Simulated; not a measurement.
The crystal is VBiO4 (Dreyerite).

```xyz
12
Lattice="-3.6515 3.6515 3.2920 3.6515 -3.6515 3.2920 3.6515 3.6515 -3.2920" Properties=species:S:1:pos:R:3 pbc="T T T"
V     0.0000    0.0000    3.2920
V     3.6515    0.0000    1.6460
Bi    0.0000    3.6515    1.6460
Bi    0.0000    0.0000    0.0000
O     3.6515    2.3309   -1.1003
O     4.9721    0.0000    0.5457
O     0.0000    1.3206    2.1917
O     2.3309    0.0000    0.5457
O     3.6515    1.3206    2.7463
O     1.3206    0.0000    4.3923
O     3.6515   -1.3206    2.7463
O     2.3309    3.6515    1.1003
```

Geometry: measured cell, ions relaxed with r2SCAN. The runs that relaxed it are not among those shown. Spin-orbit coupling is left out unless a run names it.

Gaps computed with an electronic-structure code without a self-energy: r2SCAN 2.95 eV, r2SCAN+SOC 2.72 eV and PBE0 4.53 eV. The mean ε∞ by r2SCAN perturbation theory is 5.34.

Q: What gap should G0W0 on r2SCAN give (4×4×4 mesh, 962 empty bands, screening to 180 eV, PAW set soft_1 files)?

About 4.44 eV: on its mesh the run moves the gap from 3.17 eV by +1.27 eV. Among the scalar-relativistic levels given, PBE0 is nearest (+0.09 eV). One-shot corrections scale roughly with one over ε∞, here 0.19. Spin-orbit coupling is not in that value; its −0.23 eV at the r2SCAN level would bring it to about 4.21 eV. Bands and cutoff are finite, so the gap is not at the basis limit. The miss can reach some tenths of an eV and take either sign; the mesh is an error of its own. Where an edge is built on 6p states of lead, bismuth or thallium, scalar-relativistic gaps usually stand too wide, by a few tenths to over one eV. The runs have no spin polarisation. For a closed low-spin shell that is the natural state; where a d or f shell is open it is a constraint, and the gap is then not the crystal's own. With d states at the gap, one-shot GW leans hard on its start. The many-body steps are scalar-relativistic: spin-orbit coupling is not in them.

Measured cost of this study's runs, whether or not they are used above (VBiO4, 12 atoms), all on 1 × NVIDIA H100 80GB HBM3 (shared by up to 6 runs) with 3 threads of AMD EPYC 7R13 (Zen 3), shared host:

| run | level | k-mesh | cutoff | empty bands | screening cutoff | frequencies | wall time |
| --- | --- | --- | --- | --- | --- | --- | --- |
| SCF and bands | r2SCAN | 6×6×6 | 500 eV | – | – | – | 20 s |
| G0W0 | r2SCAN | 4×4×4 | 500 eV | 962 | 180 eV | contour deformation | 1.7 min |
| SCF and bands | r2SCAN, spin-orbit | 6×6×6 | 500 eV | – | – | – | 20 s |
| dielectric response | r2SCAN | 4×4×4 | 500 eV | – | – | – | 84 s |
| SCF and bands | PBE0 | 4×4×4 | 420 eV | – | – | – | 52 s |

[Paths, hosts, dates, memory and timing lines, banners, echoed tables and standing remarks are left out of the program output.]

[Logs are printed without paths, hosts, clocks, repeated set-up lines and the standing remarks that a program may print on its own settings, such as how far it seeks lower states.]

[Runs of the session that timed out or met a known fault of the program may be left out.]

[Cells called generated may have been cut or substituted from an entry of the Crystallography Open Database or the Materials Project.]

[Hosts, paths, dates, database ids (printed as entryN), source tags and the programs' standing remarks are cut or masked in the printed files.]
